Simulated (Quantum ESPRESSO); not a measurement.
# O K edge of the forms of TiZnO3

Can the O K edge tell the forms of TiZnO3 apart?

Each spectrum comes from a core-hole supercell calculation (Quantum ESPRESSO XSpectra, LDA, full core hole (charged cell), supercells with 5.1 to 5.1 Å between holes, Lorentzian half width 0.4 eV up to 4 eV, rising linearly to 1.75 eV at 25 eV (folded afterwards from narrower runs)). Logs are left out.

## 1. The absorbers

| crystal | absorber's surroundings | own zero (eV) | rising edge (eV) | first and strongest maxima up to 24 eV above its own zero, eV (height) |
| --- | --- | --- | --- | --- |
| TiZnO3 (R-3) | 1 Ti at 1.89 Å, 1 Zn at 2.05 Å, 1 Ti at 2.11 Å and 1 Zn at 2.26 Å (4-fold, site symmetry 1) | 525.4 | 525.2 | 0.4 eV (1.34), 2.9 eV (1.88), 4.4 eV (1.59) and 9.7 eV (1.26) |
| TiZnO3 (R3c) | 1 Ti at 1.87 Å, 1 Zn at 2.03 Å, 1 Ti at 2.16 Å and 1 Zn at 2.28 Å (4-fold, site symmetry 1) | 525.3 | 525.1 | 0.3 eV (1.31), 3.7 eV (1.83), 8.7 eV (1.33) and 11.8 eV (1.35) |

Volume per atom: 10.70 Å³ (R-3) and 10.65 Å³ (R3c).

The rising edge is the photon energy at which the scaled intensity first reaches 0.6 (total-energy differences plus the lowest empty eigenvalue of the charged cell, less 8.8 eV, the free-atom term for the hole's spin); it carries a common error. In the free atom LDA prices this hole about 4 eV below PBE, which is itself good to a few eV.

## 2. The spectra

Energy from 525.3 eV, the lowest zero; each curve has a mean of 1 over its first 20 eV:

| E (eV) | TiZnO3 R-3 | TiZnO3 R3c |
| --- | --- | --- |
| -2.00 | 0.10 | 0.10 |
| -1.25 | 0.16 | 0.17 |
| -0.50 | 0.34 | 0.39 |
| 0.25 | 1.20 | 1.28 |
| 1.00 | 1.10 | 0.94 |
| 1.75 | 0.71 | 0.74 |
| 2.50 | 1.52 | 1.48 |
| 3.25 | 1.71 | 1.64 |
| 4.00 | 1.37 | 1.72 |
| 4.75 | 1.37 | 1.12 |
| 5.50 | 0.68 | 0.61 |
| 6.25 | 0.89 | 0.95 |
| 7.00 | 1.12 | 1.14 |
| 7.75 | 1.20 | 1.10 |
| 8.50 | 1.19 | 1.30 |
| 9.25 | 1.21 | 1.24 |
| 10.00 | 1.24 | 1.04 |
| 10.75 | 1.13 | 1.11 |
| 11.50 | 1.22 | 1.32 |
| 12.25 | 1.19 | 1.31 |
| 13.00 | 1.09 | 1.13 |
| 13.75 | 0.93 | 0.93 |
| 14.50 | 0.77 | 0.77 |
| 15.25 | 0.66 | 0.70 |
| 16.00 | 0.61 | 0.68 |
| 16.75 | 0.59 | 0.66 |
| 17.50 | 0.59 | 0.60 |
| 18.25 | 0.60 | 0.54 |
| 19.00 | 0.59 | 0.49 |
| 19.75 | 0.56 | 0.47 |
| 20.50 | 0.55 | 0.49 |
| 21.25 | 0.57 | 0.53 |
| 22.00 | 0.59 | 0.57 |
| 22.75 | 0.61 | 0.60 |
| 23.50 | 0.63 | 0.63 |
| 24.25 | 0.65 | 0.65 |
| 25.00 | 0.68 | 0.67 |
| 25.75 | 0.71 | 0.69 |
| 26.50 | 0.72 | 0.71 |
| 27.25 | 0.73 | 0.72 |
| 28.00 | 0.73 | 0.71 |
| 28.75 | 0.72 | 0.71 |
| 29.50 | 0.73 | 0.72 |
| 30.25 | 0.74 | 0.74 |
| 31.00 | 0.76 | 0.77 |
| 31.75 | 0.77 | 0.79 |

## 3. Reading

After the best relative shift (up to 4 eV allowed) the shapes differ by 11 % r.m.s. (of the curve's own r.m.s. level). Between 0 and 20 eV on the axis shown, they part most near 3.8 eV, where TiZnO3 (R3c) is higher by 0.5. The rising edges coincide within 0.3 eV. The computed edges of the forms differ. How much of a difference is left by the finite cells wasn't tested for these crystals. For TiZnO3 (R-3): a K edge sees empty p states; the first features are O p mixed into the empty d states of the Ti neighbours, and the broad ones above probably into the cations' higher empty bands. For TiZnO3 (R3c): a K edge sees empty p states; the first features are O p mixed into the empty d states of the Ti neighbours, and the broad ones above probably into the cations' higher empty bands. Ti is d⁰ and octahedral here, so the pair, 3.3 eV apart, is its t₂g and e_g bands.

 Lifetime broadening is put in by hand, and intensities beyond about 20 eV depend on it. All cells keep the holes under 6.5 Å apart, so shapes are probably not fully converged. The structures are entries of the Materials Project (computed), used as given.

Measured cost of this study's runs, whether or not they are used above (LDA, TiZnO3, 10 atoms), on shared hosts:

| program | run | k-mesh | cutoff | core hole | hardware | wall time |
| --- | --- | --- | --- | --- | --- | --- |
| Quantum ESPRESSO's pw.x | SCF | 6×6×6 | 52 Ry | – | 4 MPI ranks of AMD EPYC 9R45 (Zen 5) | 2.1 min |
| Quantum ESPRESSO's pw.x | SCF | 5×5×5 | 52 Ry | – | 4 MPI ranks of AMD EPYC 9R45 (Zen 5) | 39 s |
| Quantum ESPRESSO's ld1.x | pseudopotential | – | – | FCH | 1 thread of AMD EPYC 9R45 (Zen 5) | 0.79 s |
| Quantum ESPRESSO's pw.x | SCF | 5×5×5 | 52 Ry | FCH | 4 MPI ranks of AMD EPYC 9R45 (Zen 5) | 1.7 min |
| Quantum ESPRESSO's xspectra.x | absorption spectrum | 6×6×6 | 52 Ry | FCH | 4 MPI ranks of AMD EPYC 9R45 (Zen 5) | 3.3 min |
| Quantum ESPRESSO's ld1.x | pseudopotential | – | – | HCH | 1 thread of AMD EPYC 9R45 (Zen 5) | 0.81 s |
| Quantum ESPRESSO's pw.x | SCF | 6×6×6 | 52 Ry | – | 4 MPI ranks of Intel Xeon 6975P-C (Granite Rapids) | 2.3 min |
| Quantum ESPRESSO's pw.x | SCF | 5×5×5 | 52 Ry | – | 4 MPI ranks of Intel Xeon 6975P-C (Granite Rapids) | 47 s |
| Quantum ESPRESSO's ld1.x | pseudopotential | – | – | FCH | 1 thread of Intel Xeon 6975P-C (Granite Rapids) | 0.74 s |
| Quantum ESPRESSO's pw.x | SCF | 5×5×5 | 52 Ry | FCH | 4 MPI ranks of Intel Xeon 6975P-C (Granite Rapids) | 99 s |
| Quantum ESPRESSO's xspectra.x | absorption spectrum | 6×6×6 | 52 Ry | FCH | 4 MPI ranks of Intel Xeon 6975P-C (Granite Rapids) | 3.4 min |

Each time is that of one step. Some steps read the files of earlier runs, which need not all be listed here.

[Hosts, paths, dates, database ids (printed as entryN), source tags and the programs' standing remarks are cut or masked in the printed files.]

[This study's Quantum ESPRESSO runs used version 7.5.]
